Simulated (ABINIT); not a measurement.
Two runs on BaTiO3 (Barioperovskite).

```
Ba Ti O
1.0
     3.98550    0.00000    0.00000
     0.00000    2.83690    2.84515
     0.00000   -2.83690    2.84515
Ba Ti O
1 1 3
Direct
  0.00000 0.00000 0.00000
  0.50000 0.51240 0.51240
  0.00000 0.48740 0.48740
  0.50000 0.50524 0.99184
  0.50000 0.99184 0.50524
```

The cell and positions come from the Crystallography Open Database and are kept as given unless a step says otherwise. Spin-orbit coupling is left out unless a run names it.

The first (ABINIT, G0W0 on LDA, norm-conserving files, 2×2×2 mesh, 120 bands, screening to 106.1 eV, Godby-Needs plasmon pole) moved the gap on the mesh from 1.82 eV to 3.41 eV.

**Question.** What gap does the second give (ABINIT, G0W0 on LDA, norm-conserving files, 2×2×2 mesh, 120 bands, screening to 106.1 eV, contour deformation)?

3.38 eV, that is −0.03 eV from the first. These two treatments agree here; that need not hold for other pole counts or grids.

The 2×2×2 mesh is coarse for this cell, which bears on the long-range parts of exchange and screening.

The many-body steps are scalar-relativistic: spin-orbit coupling is not in them.

Measured cost of this study's runs, whether or not they are used above (ABINIT, LDA, BaTiO3, 5 atoms, cutoff 38 Ha), on shared hosts:

| run | k-mesh | bands | screening cutoff | frequencies | hardware | wall time |
| --- | --- | --- | --- | --- | --- | --- |
| SCF | 6×6×6 | – | – | – | 8 MPI ranks of Arm Neoverse N1 | 88 s |
| states at fixed density | 2×2×2 | 132 | – | – | 6 MPI ranks of Arm Neoverse N1 | 40 s |
| screening | 2×2×2 | 120 | 3.9 Ha | plasmon pole | 8 MPI ranks of Arm Neoverse N1 | 20 s |
| G0W0 self-energy | 2×2×2 | 120 | 3.9 Ha | plasmon pole | 8 MPI ranks of Arm Neoverse N1 | 32 s |
| screening | 2×2×2 | 120 | 3.9 Ha | – | 8 MPI ranks of Arm Neoverse N1 | 22 s |
| G0W0 self-energy | 2×2×2 | 120 | 3.9 Ha | contour deformation | 8 MPI ranks of Arm Neoverse N1 | 24 s |

Each time is that of one step. Some steps read the files of earlier runs, which need not all be listed here.

[Paths, hosts, dates, memory and timing lines, banners, echoed tables and standing remarks are left out of the program output.]

[Logs are printed without paths, hosts, clocks, repeated set-up lines and the standing remarks that a program may print on its own settings, such as how far it seeks lower states.]

[Runs of the session that timed out or met a known fault of the program may be left out.]

[Hosts, paths, dates, database ids (printed as entryN), source tags and the programs' standing remarks are cut or masked in the printed files.]

[G0W0 gaps are taken among the corrected bands and points alone; a level outside them can change the order at an edge.]

[Where the unnamed code stands beside ABINIT at settings called matched, ABINIT's density can come from a denser mesh and the files from another edition; pairs whose starting gaps differed by over 0.03 eV were left out, so agreement reads better than it is.]
